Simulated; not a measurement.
# LuFe6Ge6: which magnetic order is lowest

Aim: find out whether LuFe6Ge6 carries moments, and which collinear order costs least.

Main program and level: unnamed code; PBEsol; plane-wave spin-polarised DFT, collinear, default PAW files, self-consistent single point.

### Step 1. Starting point

It takes space group P6/mmm (No. 191, hexagonal). Conventional cell: a = 5.086 Å, b = 5.086 Å, c = 8.174 Å, α = 90.00°, β = 90.00°, γ = 120.00°. Nearest to Lu lie 8 Ge at 2.83 to 2.94 Å. Nearest to Fe lie 6 Ge at 2.51 to 2.66 Å and 4 Fe at 2.54 Å. Nearest to Ge lie 1 Ge at 2.52 Å and 6 Fe at 2.66 Å and 1 Lu at 2.83 Å. Nearest to Ge lie 6 Fe at 2.52 Å. Nearest to Ge lie 6 Fe at 2.51 Å and 3 Ge at 2.94 Å and 3 Lu at 2.94 Å. Farther neighbours are not listed.

As a file:

```cif
data_structure
_symmetry_space_group_name_H-M 'P 1'
_symmetry_Int_Tables_number 1
_cell_length_a 5.0859
_cell_length_b 5.0859
_cell_length_c 8.1740
_cell_angle_alpha 90.000
_cell_angle_beta 90.000
_cell_angle_gamma 120.000
_cell_volume 183.11
loop_
_atom_site_label
_atom_site_type_symbol
_atom_site_fract_x
_atom_site_fract_y
_atom_site_fract_z
_atom_site_occupancy
Lu1 Lu 0.00000 0.00000 0.00000 1
Fe2 Fe 0.00000 0.50000 0.24940 1
Fe3 Fe 0.50000 0.00000 0.24940 1
Fe4 Fe 0.50000 0.50000 0.24940 1
Fe5 Fe 0.00000 0.50000 0.75060 1
Fe6 Fe 0.50000 0.00000 0.75060 1
Fe7 Fe 0.50000 0.50000 0.75060 1
Ge8 Ge 0.00000 0.00000 0.34569 1
Ge9 Ge 0.00000 0.00000 0.65431 1
Ge10 Ge 0.66667 0.33333 0.50000 1
Ge11 Ge 0.33333 0.66667 0.50000 1
Ge12 Ge 0.66667 0.33333 0.00000 1
Ge13 Ge 0.33333 0.66667 0.00000 1
```

### Step 2. Order 1, typed as ferro ++++++

The first start has every moment pointing the same way.

File input.yaml:

```yaml
crystal:
  lattice:
    - [5.0859235543, 0.0, 0.0]
    - [-2.5429617771, 4.4045389997, 0.0]
    - [0.0, 0.0, 8.17403217]
  atoms:
    - { symbol: Lu, position: [0.0, 0.0, 0.0] }
    - { symbol: Fe, position: [0.0, 0.5, 0.24939594], spin: 2.8 }
    - { symbol: Fe, position: [0.5, 0.0, 0.24939594], spin: 2.8 }
    - { symbol: Fe, position: [0.5, 0.5, 0.24939594], spin: 2.8 }
    - { symbol: Fe, position: [0.0, 0.5, 0.75060406], spin: 2.8 }
    - { symbol: Fe, position: [0.5, 0.0, 0.75060406], spin: 2.8 }
    - { symbol: Fe, position: [0.5, 0.5, 0.75060406], spin: 2.8 }
    - { symbol: Ge, position: [0.0, 0.0, 0.34569197] }
    - { symbol: Ge, position: [0.0, 0.0, 0.65430803] }
    - { symbol: Ge, position: [0.66666667, 0.33333333, 0.5] }
    - { symbol: Ge, position: [0.33333333, 0.66666667, 0.5] }
    - { symbol: Ge, position: [0.66666667, 0.33333333, 0.0] }
    - { symbol: Ge, position: [0.33333333, 0.66666667, 0.0] }
magnetization:
  spin_polarized: true
kpoints:
  mp_grid: { grid: [8, 8, 6] }
hamiltonian:
  xc: pbesol
scf:
  occupations: { method: fermi_dirac, width: 0.15 }
  lower_state_search: "off"
checkpoint:
  write: ground.run
  compress: false
  write_wavefunctions: false
  write_every: 100000
```

Run with:

```bash
dft run input.yaml --threads 4 --pin off --max-ram 16384MiB --backend cpu --events-out ev --progress --plain --runs-dir out
```

Numbers of over 12 decimals in the logs are rounded to 6 here.

Output:

```text
band count auto-derived: 136, from the close of a first SCF at 134 (N_el = 205.0; filled up to band 103; 134 by the electrons, moments and atoms)
Engine: dft, aarch64-unknown-linux-gnu
Pseudopotentials: kind: paw
Pseudopotential: Lu, paw, valence charge 25, recommended cutoff 420 eV (normal), Lu.paw
Pseudopotential: Fe, paw, valence charge 16, recommended cutoff 420 eV (normal), Fe.paw
Pseudopotential: Ge, paw, valence charge 14, recommended cutoff 420 eV (normal), Ge.paw
Functional definition: PBEsol
  exchange = pbesol_x
  correlation = pbesol_c
Crystal: 13 atoms, lattice volume = 183.108 Å³
Basis set: ecut = 420 eV, 3609 PW (Γ)
Bands: 134, of which v1, the nominal top of the filled ones, is band 103 counted from 1 (102 counted from 0)
Symmetry: 24 space group operations
Space group: P6/mmm (ITA 191), of the structure as read, at distance tolerance 5.7e-5 Å
Magnetic group: BNS 191.233 (UNI 1463), of the structure as read, at distance tolerance 5.7e-5 Å
k-points: 40 of 384
Non-local potential: Lu, projectors of the file, l = 0: 3, l = 1: 2, l = 2: 2, l = 3: 3
Non-local potential: Fe, projectors of the file, l = 0: 3, l = 1: 2, l = 2: 3, l = 3: 1
Non-local potential: Ge, projectors of the file, l = 0: 2, l = 1: 2, l = 2: 3, l = 3: 1
PAW form: soft (Blöchl's): semilocal exchange-correlation on the pseudo side does not see the compensation charge
PAW frozen core: Lu, regenerated for the run's functional, and the local potential with it (the file was generated under x = pbe(κ = 0.804, μ = 0.219515), c = pbe(β = 0.066725))
PAW frozen core: Fe, regenerated for the run's functional, and the local potential with it (the file was generated under x = pbe(κ = 0.804, μ = 0.219515), c = pbe(β = 0.066725))
PAW frozen core: Ge, regenerated for the run's functional, and the local potential with it (the file was generated under x = pbe(κ = 0.804, μ = 0.219515), c = pbe(β = 0.066725))
PAW one-centre angular grid: Lu, 590 points (default); XC on 64 Gauss nodes
PAW one-centre angular grid: Fe, 590 points (default); XC on 64 Gauss nodes
PAW one-centre angular grid: Ge, 590 points (default); XC on 64 Gauss nodes
Initial density: superposition of atomic densities (chi_scale 0.1, normalization cell, long waves kept (reshape's long-wave potential 0.23 eV rms))
Starting moments: Σ|m| = 16.8 μB on 6 of 13 sites
Initial wavefunctions: pseudopotential atomic-orbital guess
Functional: x = pbesol(κ = 0.804, μ = 0.123457), c = pbesol(β = 0.046)
SCF iter   1: F=—  HF=-66834.872617 eV  |F-HF|=—  |Δ(HF+E_count)|=         —  Δρ=5.02e-2 (↑5.02e-2 ↓4.13e-2)  dr2=3.81e1  dr2_m=1.88e0  M=12.570 μB ∫|m|=13.575 μB  β_m=0.30  ethr=3.10e-3  ⟨swp⟩=5.7  Hψ=40917  notcnv=0  defer=48
preconditioner: auto → Kerker (q_TF=auto, 2.780 Å⁻¹)  [metal: Δε(μ)=0.010 eV  Ē_g=16.513 eV  σ=0.150 eV  W_gap=0.02  n_scr=66 (ndim 8)  ℏωp=34.2 eV  f_vac=0.000  D(μ)=9.93/eV (n_scr^D=98)]
spin=Collinear: Kerker preconditioning applied to the charge; magnetization (m = ρ↑ − ρ↓) channel mixes plain (no charge-response kernel on spin).
SCF iter   2: F=—  HF=-66832.997030 eV  |F-HF|=—  |Δ(HF+E_count)|=    1.88e0  Δρ=3.85e-2 (↑3.85e-2 ↓3.33e-2)  dr2=2.19e1  dr2_m=1.32e0  M=12.011 μB ∫|m|=13.202 μB  β_m=0.30  ethr=3.10e-3  ⟨swp⟩=3.0  Hψ=19090  notcnv=0  defer=699
SCF iter   3: F=—  HF=-66830.162470 eV  |F-HF|=—  |Δ(HF+E_count)|=    2.83e0  Δρ=2.48e-2 (↑2.48e-2 ↓1.87e-2)  dr2=2.20e0  dr2_m=7.18e-1  M=11.729 μB ∫|m|=13.168 μB  β_m=0.30  ethr=3.10e-3  ⟨swp⟩=3.7  Hψ=22937  notcnv=0  defer=703
SCF iter   4: F=—  HF=-66830.040177 eV  |F-HF|=—  |Δ(HF+E_count)|=   1.22e-1  Δρ=2.07e-2 (↑1.44e-2 ↓2.07e-2)  dr2=3.96e-1  dr2_m=4.58e-1  M=11.447 μB ∫|m|=13.008 μB  β_m=0.30  ethr=1.07e-3  ⟨swp⟩=3.1  Hψ=22582  notcnv=0  defer=740
SCF iter   5: F=—  HF=-66830.124387 eV  |F-HF|=—  |Δ(HF+E_count)|=   8.42e-2  Δρ=1.66e-2 (↑1.26e-2 ↓1.66e-2)  dr2=2.44e-1  dr2_m=3.08e-1  M=11.266 μB ∫|m|=12.881 μB  β_m=0.30  ethr=1.93e-4  ⟨swp⟩=2.3  Hψ=19191  notcnv=0  defer=731
SCF iter   6: F=—  HF=-66830.136753 eV  |F-HF|=—  |Δ(HF+E_count)|=   1.24e-2  Δρ=1.19e-2 (↑1.19e-2 ↓1.07e-2)  dr2=5.42e-2  dr2_m=2.05e-1  M=11.143 μB ∫|m|=12.791 μB  β_m=0.30  ethr=1.19e-4  ⟨swp⟩=2.5  Hψ=19601  notcnv=0  defer=731
SCF iter   7: F=—  HF=-66830.133677 eV  |F-HF|=—  |Δ(HF+E_count)|=   3.08e-3  Δρ=1.02e-2 (↑1.02e-2 ↓8.83e-3)  dr2=4.70e-3  dr2_m=1.51e-1  M=11.002 μB ∫|m|=12.672 μB  β_m=0.30  ethr=2.65e-5  ⟨swp⟩=3.0  Hψ=21801  notcnv=0  defer=724
SCF iter   8: F=—  HF=-66830.158857 eV  |F-HF|=—  |Δ(HF+E_count)|=   2.52e-2  Δρ=8.68e-3 (↑8.68e-3 ↓7.95e-3)  dr2=3.66e-3  dr2_m=1.15e-1  M=10.870 μB ∫|m|=12.553 μB  β_m=0.30  ethr=2.29e-6  ⟨swp⟩=2.7  Hψ=20047  notcnv=0  defer=725
Mixer restart at iter 8: flushing history
spin-set hold released at iteration 8 (site moments contracting): the magnetisation degrees of freedom join the quasi-Newton model from the next iteration; the mixer history was flushed
SCF iter   9: F=—  HF=-66830.174660 eV  |F-HF|=—  |Δ(HF+E_count)|=   1.58e-2  Δρ=7.63e-3 (↑7.63e-3 ↓6.99e-3)  dr2=2.50e-3  dr2_m=8.90e-2  M=10.757 μB ∫|m|=12.446 μB  β_m=0.35  ethr=1.79e-6  ⟨swp⟩=2.3  Hψ=17802  notcnv=0  defer=725
[...]
SCF iter  13: F=—  HF=-66830.221548 eV  |F-HF|=—  |Δ(HF+E_count)|=   2.06e-3  Δρ=1.10e-3 (↑1.10e-3 ↓7.75e-4)  dr2=4.41e-3  dr2_m=8.36e-5  M=9.753 μB ∫|m|=11.326 μB  β_m=0.67  ethr=1.22e-6  ⟨swp⟩=3.0  Hψ=22445  notcnv=0  defer=713
SCF iter  14: F=—  HF=-66830.220596 eV  |F-HF|=—  |Δ(HF+E_count)|=   9.52e-4  Δρ=1.62e-4 (↑1.62e-4 ↓1.62e-4)  dr2=1.15e-4  dr2_m=1.61e-5  M=9.728 μB ∫|m|=11.295 μB  β_m=0.74  ethr=1.22e-6  ⟨swp⟩=3.0  Hψ=18849  notcnv=0  defer=713
SCF iter  15: F=—  HF=-66830.220497 eV  |F-HF|=—  |Δ(HF+E_count)|=   9.84e-5  Δρ=7.14e-5 (↑6.30e-5 ↓7.14e-5)  dr2=2.52e-5  dr2_m=1.42e-6  M=9.723 μB ∫|m|=11.287 μB  β_m=0.65  ethr=5.62e-8  ⟨swp⟩=3.0  Hψ=20456  notcnv=0  defer=713
SCF iter  16: F=—  HF=-66830.220350 eV  |F-HF|=—  |Δ(HF+E_count)|=   1.47e-4  Δρ=3.54e-5 (↑1.86e-5 ↓3.54e-5)  dr2=5.64e-6  dr2_m=5.81e-7  M=9.722 μB ∫|m|=11.285 μB  β_m=0.83  ethr=1.23e-8  ⟨swp⟩=2.5  Hψ=18138  notcnv=0  defer=713
SCF iter  17: F=—  HF=-66830.220351 eV  |F-HF|=—  |Δ(HF+E_count)|=   9.77e-7  Δρ=9.33e-6 (↑9.33e-6 ↓8.29e-6)  dr2=4.82e-7  dr2_m=8.30e-8  M=9.719 μB ∫|m|=11.281 μB  β_m=0.91  ethr=2.75e-9  ⟨swp⟩=3.0  Hψ=22926  notcnv=0  defer=713
SCF iter  18: F=—  HF=-66830.220351 eV  |F-HF|=—  |Δ(HF+E_count)|=   1.72e-8  Δρ=7.11e-6 (↑1.95e-6 ↓7.11e-6)  dr2=1.34e-7  dr2_m=1.64e-8  M=9.720 μB ∫|m|=11.282 μB  β_m=0.96  ethr=2.35e-10  ⟨swp⟩=3.0  Hψ=20994  notcnv=0  defer=713
SCF iter  19: F=-66830.220351 eV  HF=-66830.220351 eV  |F-HF|=5.06e-8  |Δ(HF+E_count)|=   3.33e-9  Δρ=2.96e-6 (↑2.06e-6 ↓2.96e-6)  dr2=4.39e-8  dr2_m=5.35e-10  M=9.721 μB ∫|m|=11.283 μB  ethr=4.88e-11  ⟨swp⟩=12.2  Hψ=53076  notcnv=0
SCF 1, on 134 bands, converged in 19 iterations: F = -66830.220351 eV; the run's SCF on all bands comes behind
  greatest PAW one-centre occupation: 1.002 electrons in one spin orbital (limit 2), on the Fe atom at site 6 (counted from 0), in its partial waves of l = 1
The result of the SCF on 134 bands, without forces or a stress, told ahead of the SCF on all bands, whose result is the run's:
SCF converged after 19 iterations
Magnetization: 9.7206 μB (107.3603 up, 97.6397 down)
Absolute magnetization: 11.2879 μB (∫|ρ↑−ρ↓|, with the PAW one-centre terms)
Spin contamination: 0.3496 ħ² per cell (⟨S²⟩ above its minimum at these occupations)
Per-site moments (μB) at R_I (Å): [(-0.059235, 1.165600), (1.719897, 1.036297), (1.719897, 1.036297), (1.719897, 1.036297), (1.719897, 1.036297), (1.719897, 1.036297), (1.719897, 1.036297), (-0.047826, 1.040588), (-0.047826, 1.040588), (-0.047991, 1.039605), (-0.047991, 1.039605), (-0.048876, 1.036297), (-0.048876, 1.036297)]
Free energy (F): -66830.220351 eV
Harris-Foulkes:  -66830.220351 eV  (|F-HF|=5.06e-8)
Internal energy: -66829.400057 eV  (E = F + TS)
E sigma→0 (E₀):  -66829.810204 eV
Entropy (-TS):   -0.820294 eV (-63.100 meV/atom)
Fermi energy:    16.333943 eV
--- Per-component energies (eV) ---
  E_band       = -1690.862866
  E_kinetic    = 3211.028297
  E_local      = -31586.173671  (includes V_loc(G=0)·N_el)
  E_nonlocal   = 4423.076902
  E_hartree    = 13573.595178
  E_xc         = -1376.677096
  E_vxc        = -1564.892548  (∫ρ·V_xc dr)
  E_paw        = -27143.083372  (= ΣΔE_a)
  E_vpaw       = -3321.072082  (= ΣTr[D̂ρ^β])
  E_aug_tail   = 0.006474  (compensation charges beyond the density's cutoff)
  E_ewald      = -27938.947764
  E_core_change = 7.774995  (= ΣΔE_core)
  E_smearing   = -0.820294  (= −TS)
  E_closure    = -0.000000  (closes the sum)
  Σ components = -66830.220351   (vs F -66830.220351, Δ=0.00e0)
--- Band table (eV; the first three rows and the last of 80) ---
  k-point 0 ↑: bands = [... 99 lower, 14.9111, 14.9396, 14.9396, 14.9713, 14.9846, 14.9846, 15.0211, 16.0568, ... 27 higher]
  k-point 1 ↑: bands = [... 99 lower, 14.9397, 14.9746, 14.9984, 14.9984, 14.9988, 14.9988, 15.0178, 16.2132, ... 27 higher]
  k-point 2 ↑: bands = [... 99 lower, 14.9335, 14.9837, 15.0086, 15.0319, 15.0319, 15.4518, 15.4518, 16.3192, ... 27 higher]
  k-point 39 ↓: bands = [... 99 lower, 16.3256, 16.8415, 16.8617, 16.8630, 16.9577, 16.9903, 17.2131, 17.3044, ... 27 higher]
Bands: 136, of which v1, the nominal top of the filled ones, is band 103 counted from 1 (102 counted from 0)
Initial density: handed on by an earlier stage of this run
Starting moments: Σ|m| = 16.8 μB on 6 of 13 sites; this step starts from the density that it was given
iter 1 solved again at ethr=1.21e-8 eV; its pass at ethr=3.10e-3 eV (dr2=2.48e-5 eV) is discarded
SCF iter   1: F=—  HF=-66830.220353 eV  |F-HF|=—  |Δ(HF+E_count)|=         —  Δρ=3.09e-6 (↑2.25e-6 ↓3.09e-6)  dr2=4.61e-8  dr2_m=4.87e-10  M=9.721 μB ∫|m|=11.283 μB  β_m=0.30  ethr=1.21e-8  ⟨swp⟩=5.3  Hψ=91152  notcnv=0
preconditioner: auto → Kerker (q_TF=auto, 2.780 Å⁻¹)  [metal: Δε(μ)=0.010 eV  Ē_g=17.311 eV  σ=0.150 eV  W_gap=0.02  n_scr=66 (ndim 8)  ℏωp=34.2 eV  f_vac=0.000  D(μ)=11.12/eV (n_scr^D=110)]
spin=Collinear: Kerker preconditioning applied to the charge; magnetization (m = ρ↑ − ρ↓) channel mixes plain (no charge-response kernel on spin).
SCF iter   2: F=-66830.220351 eV  HF=-66830.220351 eV  |F-HF|=1.01e-8  |Δ(HF+E_count)|=   1.41e-6  Δρ=1.16e-6 (↑1.16e-6 ↓1.07e-6)  dr2=9.14e-9  dr2_m=1.08e-10  M=9.721 μB ∫|m|=11.283 μB  ethr=2.25e-11  ⟨swp⟩=9.6  Hψ=54395  notcnv=0
SCF 2 converged in 2 iterations: F = -66830.220351 eV  dr2 = 9.14e-9
SCF converged after 21 iterations (19 of them on 134 bands)
Magnetization: 9.7206 μB (107.3603 up, 97.6397 down)
Absolute magnetization: 11.2879 μB (∫|ρ↑−ρ↓|, with the PAW one-centre terms)
Spin contamination: 0.3496 ħ² per cell (⟨S²⟩ above its minimum at these occupations)
Per-site moments (μB) at R_I (Å): [(-0.059235, 1.165600), (1.719901, 1.036297), (1.719901, 1.036297), (1.719901, 1.036297), (1.719901, 1.036297), (1.719901, 1.036297), (1.719901, 1.036297), (-0.047826, 1.040588), (-0.047826, 1.040588), (-0.047991, 1.039605), (-0.047991, 1.039605), (-0.048875, 1.036297), (-0.048875, 1.036297)]
Free energy (F): -66830.220351 eV
Harris-Foulkes:  -66830.220351 eV  (|F-HF|=1.01e-8)
Internal energy: -66829.400059 eV  (E = F + TS)
E sigma→0 (E₀):  -66829.810205 eV
Entropy (-TS):   -0.820292 eV (-63.099 meV/atom)
Fermi energy:    16.333980 eV
--- Per-component energies (eV) ---
  E_band       = -1690.857328
  E_kinetic    = 3211.028278
  E_local      = -31586.142961  (includes V_loc(G=0)·N_el)
  E_nonlocal   = 4423.070213
  E_hartree    = 13573.570084
  E_xc         = -1376.678262
  E_vxc        = -1564.894062  (∫ρ·V_xc dr)
  E_paw        = -27143.081116  (= ΣΔE_a)
  E_vpaw       = -3321.068620  (= ΣTr[D̂ρ^β])
  E_aug_tail   = 0.006474  (compensation charges beyond the density's cutoff)
  E_ewald      = -27938.947764
  E_core_change = 7.774995  (= ΣΔE_core)
  E_smearing   = -0.820292  (= −TS)
  E_closure    = 0.000000  (closes the sum)
  Σ components = -66830.220351   (vs F -66830.220351, Δ=0.00e0)
--- Band table (eV; the first three rows and the last of 80) ---
  k-point 0 ↑: bands = [... 99 lower, 14.9112, 14.9397, 14.9397, 14.9714, 14.9846, 14.9846, 15.0212, 16.0568, ... 29 higher]
  k-point 1 ↑: bands = [... 99 lower, 14.9398, 14.9747, 14.9984, 14.9984, 14.9988, 14.9988, 15.0178, 16.2133, ... 29 higher]
  k-point 2 ↑: bands = [... 99 lower, 14.9335, 14.9837, 15.0086, 15.0320, 15.0320, 15.4519, 15.4519, 16.3192, ... 29 higher]
  k-point 39 ↓: bands = [... 99 lower, 16.3257, 16.8415, 16.8617, 16.8630, 16.9577, 16.9904, 17.2131, 17.3044, ... 29 higher]
```

Elapsed: 94 s, on 4 threads of Arm Neoverse V2, shared host; peak memory 1.7 GiB.

Reading the cycles: dr2 is the Hartree energy of the density residual (eV), the measure of convergence; HF is the Harris–Foulkes estimate of the energy, which meets the free energy F at convergence.

Site moment by atom:

```tsv
atom	site moment (μB)
Lu1	-0.06
Fe2	1.72
Fe3	1.72
Fe4	1.72
Fe5	1.72
Fe6	1.72
Fe7	1.72
Ge8	-0.05
Ge9	-0.05
Ge10	-0.05
Ge11	-0.05
Ge12	-0.05
Ge13	-0.05
```

The run ends ferromagnetic, with moments up to 1.72 μB.

(Continued in part 2 of 2.)

[Logs and program files are shortened in this print: banners, set-up blocks, solver, clock and traceback lines can be left out without a mark of their own.]

[Logs are printed without paths, hosts, clocks, repeated set-up lines and the standing remarks that a program may print on its own settings, such as how far it seeks lower states.]

[Hosts, paths, dates, database ids (printed as entryN), source tags and the programs' standing remarks are cut or masked in the printed files.]

[Where a cell is said to come from a database of computed structures, the database is the Materials Project.]
